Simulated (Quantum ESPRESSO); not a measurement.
# NaI (Fm-3m): thermal conductivity from displaced supercells, part 3 of 5

Aim: the lattice thermal conductivity of NaI, from forces on displaced supercells.

What experiment has found for this phase:
- thermal conductivity 1.8 W/m/K near room temperature (given in “Combining the AFLOW GIBBS and Elastic Libraries to efficiently and robustly screen thermo-mechanical properties of solids”, 2017, arXiv:1611.05714)
- thermal conductivity 1.8 W/m/K near room temperature (given in “Predicting the lattice thermal conductivity of solids by solving the Boltzmann transport equation: AFLOW - AAPL an automated, accurate and efficient framework”, 2017, arXiv:1611.05481)

Quantum ESPRESSO 7.5; DFT PBE, scalar-relativistic, plane waves, GBRV ultrasoft pseudopotentials.

So far. Step 2 (Probe on a coarse mesh): The start is under 0.46 GPa at this level and looks like an insulator or semiconductor on this mesh. Step 3 (Finding the static equilibrium): After the last step pw.x solved the final cell once more on a basis chosen for it, which moves the energy without moving the atoms. The relaxed cell has a = 6.534 Å (conventional setting).

## Step 4: Ground state at this cell

A tight ground state at this cell gives the energy of this member; its pressure is the stress at this cutoff, which can carry an offset from the finite basis.

scf.in

```
&control
   calculation = 'scf'
   prefix = 'x'
   outdir = './tmp'
   pseudo_dir = './pseudo'
   tprnfor = .true.
   tstress = .true.
/
&system
   ibrav = 0
   nat = 2
   ntyp = 2
   ecutwfc = 45.0
   ecutrho = 270.0
   occupations = 'fixed'
   nbnd = 10
/
&electrons
   conv_thr = 1.0d-12
   mixing_beta = 0.7
   electron_maxstep = 100
/
ATOMIC_SPECIES
 Na     22.9898  Na.upf
 I     126.9045  I.upf
CELL_PARAMETERS angstrom
     0.000000000    3.267014667    3.267014667
     3.267014667    0.000000000    3.267014667
     3.267014667    3.267014667    0.000000000
ATOMIC_POSITIONS crystal
 Na     0.000000000   0.000000000   0.000000000
 I      0.500000000   0.500000000   0.500000000
K_POINTS automatic
 8 8 8 0 0 0
```

Started as:

```sh
$ OMP_NUM_THREADS=1 mpirun -n 8 pw.x -nk 8 -in scf.in > scf.out
```

Log:

```text
[banner, memory and clock lines left out]
Program PWSCF v.7.5

     Message from routine setup:
     using ibrav=0 with symmetry is DISCOURAGED, use correct ibrav instead

     G-vector sticks info

     bravais-lattice index     =            0
     lattice parameter (alat)  =       8.7310  a.u.
     unit-cell volume          =     470.6303 (a.u.)^3
     number of atoms/cell      =            2
     number of atomic types    =            2
     number of electrons       =        16.00
     number of Kohn-Sham states=           10
     kinetic-energy cutoff     =      45.0000  Ry
     charge density cutoff     =     270.0000  Ry
     scf convergence threshold =      1.0E-12
     mixing beta               =       0.7000
     number of iterations used =            8  plain     mixing
     Exchange-correlation= SLA  PW   PBE  PBE
                           (   1   4   3   4   0   0   0)

     celldm(1)=   8.731019  celldm(2)=   0.000000  celldm(3)=   0.000000
     celldm(4)=   0.000000  celldm(5)=   0.000000  celldm(6)=   0.000000

     crystal axes: (cart. coord. in units of alat)
               a(1) = (   0.000000   0.707107   0.707107 )
               a(2) = (   0.707107   0.000000   0.707107 )
               a(3) = (   0.707107   0.707107   0.000000 )

     reciprocal axes: (cart. coord. in units 2 pi/alat)
               b(1) = ( -0.707107  0.707107  0.707107 )
               b(2) = (  0.707107 -0.707107  0.707107 )
               b(3) = (  0.707107  0.707107 -0.707107 )

     PseudoPot. # 1 for Na read from file:
     ./pseudo/Na.upf
     Pseudo is Ultrasoft, Zval =  9.0
     Using radial grid of  819 points,  5 beta functions with:
                l(1) =   0
                l(2) =   0
                l(3) =   1
                l(4) =   1
                l(5) =   2
     Q(r) pseudized with  8 coefficients,  rinner =    1.250   1.250   1.250
                                                       1.250   1.250

     PseudoPot. # 2 for I  read from file:
     ./pseudo/I.upf
     Pseudo is Ultrasoft + core correction, Zval =  7.0
     Using radial grid of  893 points,  6 beta functions with:
                l(1) =   0
                l(2) =   0
                l(3) =   1
                l(4) =   1
                l(5) =   2
                l(6) =   2
     Q(r) pseudized with  8 coefficients,  rinner =    1.500   1.500   1.500
                                                       1.500   1.500

     atomic species   valence    mass     pseudopotential
     Na                9.00    22.98980     Na( 1.00)
     I                 7.00   126.90450     I ( 1.00)

     48 Sym. Ops., with inversion, found

   Cartesian axes

     site n.     atom                  positions (alat units)
         1        Na     tau(   1) = (   0.0000000   0.0000000   0.0000000  )
         2        I      tau(   2) = (   0.7071068   0.7071068   0.7071068  )

     number of k points=    29
                       cart. coord. in units 2pi/alat
        k(    1) = (   0.0000000   0.0000000   0.0000000), wk =   0.0039062
        k(    2) = (   0.0883883   0.0883883  -0.0883883), wk =   0.0312500
        k(    3) = (   0.1767767   0.1767767  -0.1767767), wk =   0.0312500
        k(    4) = (   0.2651650   0.2651650  -0.2651650), wk =   0.0312500
        k(    5) = (  -0.3535534  -0.3535534   0.3535534), wk =   0.0156250
        k(    6) = (   0.1767767   0.0000000   0.0000000), wk =   0.0234375
        k(    7) = (   0.2651650   0.0883883  -0.0883883), wk =   0.0937500
        k(    8) = (   0.3535534   0.1767767  -0.1767767), wk =   0.0937500
        k(    9) = (  -0.2651650  -0.4419417   0.4419417), wk =   0.0937500
        k(   10) = (  -0.1767767  -0.3535534   0.3535534), wk =   0.0937500
        k(   11) = (  -0.0883883  -0.2651650   0.2651650), wk =   0.0937500
        k(   12) = (   0.0000000  -0.1767767   0.1767767), wk =   0.0468750
        k(   13) = (   0.3535534   0.0000000   0.0000000), wk =   0.0234375
        k(   14) = (   0.4419417   0.0883883  -0.0883883), wk =   0.0937500
        k(   15) = (  -0.1767767  -0.5303301   0.5303301), wk =   0.0937500
        k(   16) = (  -0.0883883  -0.4419417   0.4419417), wk =   0.0937500
[...]
k(   22) = (   0.3535534   0.1767767   0.0000000), wk =   0.0937500
        k(   23) = (  -0.2651650  -0.4419417   0.6187184), wk =   0.1875000
        k(   24) = (  -0.1767767  -0.3535534   0.5303301), wk =   0.0937500
        k(   25) = (  -0.1767767  -0.5303301   0.7071068), wk =   0.0937500
        k(   26) = (  -0.0883883  -0.4419417   0.6187184), wk =   0.1875000
        k(   27) = (   0.0000000  -0.3535534   0.5303301), wk =   0.0937500
        k(   28) = (  -0.7071068   0.1767767  -0.0000000), wk =   0.0468750
        k(   29) = (  -0.7071068   0.3535534   0.0000000), wk =   0.0234375

     Dense  grid:    35149 G-vectors     FFT dimensions: (  45,  45,  45)

     Smooth grid:    19195 G-vectors     FFT dimensions: (  40,  40,  40)

     Check: negative core charge=   -0.000002

     Initial potential from superposition of free atoms

     starting charge      15.9936, renormalised to      16.0000
     Starting wfcs are    9 randomized atomic wfcs +    1 random wfcs

     per-process dynamical memory:    28.0 Mb

     Self-consistent Calculation

     iteration #  1     ecut=    45.00 Ry     beta= 0.70
     Davidson diagonalization with overlap
     ethr =  1.00E-02,  avg # of iterations =  5.4

     Threshold (ethr) on eigenvalues was too large:
     Diagonalizing with lowered threshold

     Davidson diagonalization with overlap
     ethr =  1.39E-04,  avg # of iterations =  3.9

     total energy              =    -161.17938729 Ry
     estimated scf accuracy    <       0.02083422 Ry

     iteration #  2     ecut=    45.00 Ry     beta= 0.70
     Davidson diagonalization with overlap
     ethr =  1.30E-04,  avg # of iterations =  2.1

     total energy              =    -161.18421446 Ry
     estimated scf accuracy    <       0.00213078 Ry

     iteration #  3     ecut=    45.00 Ry     beta= 0.70
     Davidson diagonalization with overlap
     ethr =  1.33E-05,  avg # of iterations =  3.2

     total energy              =    -161.18462893 Ry
     estimated scf accuracy    <       0.00009493 Ry

     iteration #  4     ecut=    45.00 Ry     beta= 0.70
     Davidson diagonalization with overlap
     ethr =  5.93E-07,  avg # of iterations =  4.8

     total energy              =    -161.18464836 Ry
     estimated scf accuracy    <       0.00000835 Ry

     iteration #  5     ecut=    45.00 Ry     beta= 0.70
     Davidson diagonalization with overlap
     ethr =  5.22E-08,  avg # of iterations =  2.3

     total energy              =    -161.18464980 Ry
     estimated scf accuracy    <       0.00000073 Ry

     iteration #  6     ecut=    45.00 Ry     beta= 0.70
     Davidson diagonalization with overlap
     ethr =  4.56E-09,  avg # of iterations =  3.9

     total energy              =    -161.18465019 Ry
     estimated scf accuracy    <       0.00000026 Ry

     iteration #  7     ecut=    45.00 Ry     beta= 0.70
     Davidson diagonalization with overlap
     ethr =  1.62E-09,  avg # of iterations =  2.4

     total energy              =    -161.18465025 Ry
     estimated scf accuracy    <          3.5E-10 Ry

     iteration #  8     ecut=    45.00 Ry     beta= 0.70
     Davidson diagonalization with overlap
     ethr =  2.21E-12,  avg # of iterations =  8.2

     total energy              =    -161.18465025 Ry
     estimated scf accuracy    <          6.4E-11 Ry

     iteration #  9     ecut=    45.00 Ry     beta= 0.70
     Davidson diagonalization with overlap
     ethr =  4.03E-13,  avg # of iterations =  2.3

     total energy              =    -161.18465025 Ry
     estimated scf accuracy    <          7.9E-12 Ry

     iteration # 10     ecut=    45.00 Ry     beta= 0.70
     Davidson diagonalization with overlap
     ethr =  1.00E-13,  avg # of iterations =  2.2

     End of self-consistent calculation

          k = 0.0000 0.0000 0.0000 (  2421 PWs)   bands (ev):

   -49.0483 -20.9626 -20.9626 -20.9626  -9.4305   1.5186   1.5186   1.5186
     5.0861   9.4688

          k = 0.0884 0.0884-0.0884 (  2385 PWs)   bands (ev):

   -49.0483 -20.9632 -20.9626 -20.9626  -9.3910   1.0797   1.4769   1.4769
     5.5923   9.0987

          k = 0.1768 0.1768-0.1768 (  2418 PWs)   bands (ev):

   -49.0483 -20.9648 -20.9627 -20.9627  -9.2924   0.2864   1.3804   1.3804
     6.3741   8.9743

          k = 0.2652 0.2652-0.2652 (  2418 PWs)   bands (ev):

   -49.0482 -20.9664 -20.9628 -20.9628  -9.1885  -0.3339   1.2896   1.2896
     6.6111   9.1019

          k =-0.3536-0.3536 0.3536 (  2392 PWs)   bands (ev):

   -49.0482 -20.9671 -20.9628 -20.9628  -9.1438  -0.5627   1.2535   1.2535
     6.6063   8.9543

          k = 0.1768 0.0000 0.0000 (  2397 PWs)   bands (ev):

   -49.0483 -20.9631 -20.9628 -20.9628  -9.3783   1.0723   1.3989   1.3989
     5.7628   8.8077

          k = 0.2652 0.0884-0.0884 (  2411 PWs)   bands (ev):

   -49.0483 -20.9643 -20.9630 -20.9628  -9.3004   0.4860   1.2808   1.3030
     6.4851   8.4892

          k = 0.3536 0.1768-0.1768 (  2407 PWs)   bands (ev):

   -49.0482 -20.9658 -20.9631 -20.9630  -9.1988  -0.1244   1.1579   1.1933
     6.9260   8.5567

          k =-0.2652-0.4419 0.4419 (  2406 PWs)   bands (ev):

   -49.0482 -20.9667 -20.9632 -20.9630  -9.1338  -0.4497   1.0253   1.1814
     6.9942   8.3363

          k =-0.1768-0.3536 0.3536 (  2403 PWs)   bands (ev):

   -49.0482 -20.9665 -20.9633 -20.9629  -9.1482  -0.3782   0.9807   1.2503
     7.0395   8.4553

          k =-0.0884-0.2652 0.2652 (  2399 PWs)   bands (ev):

   -49.0483 -20.9654 -20.9633 -20.9627  -9.2322   0.0567   1.0597   1.3655
     6.9202   8.8607

          k = 0.0000-0.1768 0.1768 (  2401 PWs)   bands (ev):

   -49.0483 -20.9640 -20.9630 -20.9626  -9.3322   0.6584   1.2615   1.4621
     6.2221   8.7610

          k = 0.3536 0.0000 0.0000 (  2413 PWs)   bands (ev):

   -49.0483 -20.9644 -20.9633 -20.9633  -9.2519   0.3537   1.1358   1.1358
     6.7080   7.9143

          k = 0.4419 0.0884-0.0884 (  2399 PWs)   bands (ev):

   -49.0482 -20.9653 -20.9635 -20.9635  -9.1728   0.0044   0.9409   1.0310
     6.8308   7.8252

          k =-0.1768-0.5303 0.5303 (  2405 PWs)   bands (ev):

   -49.0482 -20.9660 -20.9640 -20.9634  -9.1090  -0.2090   0.6436   1.0188
[...]
k =-0.0884-0.4419 0.4419 (  2381 PWs)   bands (ev):

   -49.0482 -20.9660 -20.9644 -20.9632  -9.1005  -0.1924   0.4460   1.1047
[...]
k = 0.0000-0.3536 0.3536 (  2395 PWs)   bands (ev):

[...]
k = 0.5303-0.0000 0.0000 (  2397 PWs)   bands (ev):

[...]
k =-0.0884-0.6187 0.6187 (  2397 PWs)   bands (ev):

[...]
k = 0.0000-0.5303 0.5303 (  2382 PWs)   bands (ev):

[...]
k =-0.7071 0.0000 0.0000 (  2402 PWs)   bands (ev):

[...]
k = 0.3536 0.1768 0.0000 (  2391 PWs)   bands (ev):

   -49.0483 -20.9651 -20.9635 -20.9629  -9.2217   0.1462   0.9641   1.2447
     7.1057   8.2760

          k =-0.2652-0.4419 0.6187 (  2400 PWs)   bands (ev):

   -49.0482 -20.9659 -20.9639 -20.9631  -9.1399  -0.1689   0.7292   1.1233
     7.4871   8.0768

          k =-0.1768-0.3536 0.5303 (  2392 PWs)   bands (ev):

   -49.0482 -20.9663 -20.9639 -20.9633  -9.1050  -0.2986   0.6553   1.0597
     7.6271   7.7747

          k =-0.1768-0.5303 0.7071 (  2403 PWs)   bands (ev):

   -49.0482 -20.9656 -20.9641 -20.9636  -9.1131  -0.1174   0.7036   0.8987
     6.8237   7.8244

          k =-0.0884-0.4419 0.6187 (  2396 PWs)   bands (ev):

   -49.0482 -20.9656 -20.9646 -20.9637  -9.0780  -0.0643   0.3744   0.8401
     7.0766   8.3118

          k = 0.0000-0.3536 0.5303 (  2387 PWs)   bands (ev):

   -49.0482 -20.9655 -20.9647 -20.9634  -9.0894  -0.0286   0.2976   0.9543
     7.4754   8.3671

          k =-0.7071 0.1768-0.0000 (  2396 PWs)   bands (ev):

   -49.0482 -20.9657 -20.9643 -20.9641  -9.0688  -0.1648   0.6042   0.7200
     6.5002   7.6592

          k =-0.7071 0.3536 0.0000 (  2400 PWs)   bands (ev):

   -49.0482 -20.9650 -20.9650 -20.9641  -9.0651   0.1826   0.1826   0.6344
     7.2787   8.9769

     highest occupied, lowest unoccupied level (ev):     1.5186    5.0861

!    total energy              =    -161.18465025 Ry
     estimated scf accuracy    <          6.4E-13 Ry

     The total energy is the sum of the following terms:
     one-electron contribution =     -86.27364614 Ry
     hartree contribution      =      47.29678677 Ry
     xc contribution           =     -62.81626441 Ry
     ewald contribution        =     -59.39152646 Ry

     convergence has been achieved in  10 iterations

     Forces acting on atoms (cartesian axes, Ry/au):

     atom    1 type  1   force =    -0.00000000   -0.00000000    0.00000000
     atom    2 type  2   force =    -0.00000000   -0.00000000    0.00000000

     Total force =     0.000000     Total SCF correction =     0.000000

     Computing stress (Cartesian axis) and pressure

          total   stress  (Ry/bohr**3)                   (kbar)     P=       -0.01
  -0.00000005  -0.00000000  -0.00000000           -0.01       -0.00       -0.00
  -0.00000000  -0.00000005  -0.00000000           -0.00       -0.01       -0.00
   0.00000000  -0.00000000  -0.00000005            0.00       -0.00       -0.01

     XML data file, charge density, pseudopotentials, collected wavefunctions
```

The job ended after 3.7 s (8 MPI ranks of Arm Neoverse V2, shared host; 29 s of CPU time).

This step gave:

| Quantity | Value |
| --- | --- |
| pressure | -0.001 GPa |

On a basis chosen for the relaxed cell the pressure is -0.001 GPa, small enough for phonons.

[end of part 3 of 5]

[Logs are printed without paths, hosts, clocks, repeated set-up lines and the standing remarks that a program may print on its own settings, such as how far it seeks lower states.]

[Hosts, paths, dates, database ids (printed as entryN), source tags and the programs' standing remarks are cut or masked in the printed files.]

[A step with changed settings may run another functional than the one named; its input shows which.]

[Of the runs on displaced cells, only some may be shown.]
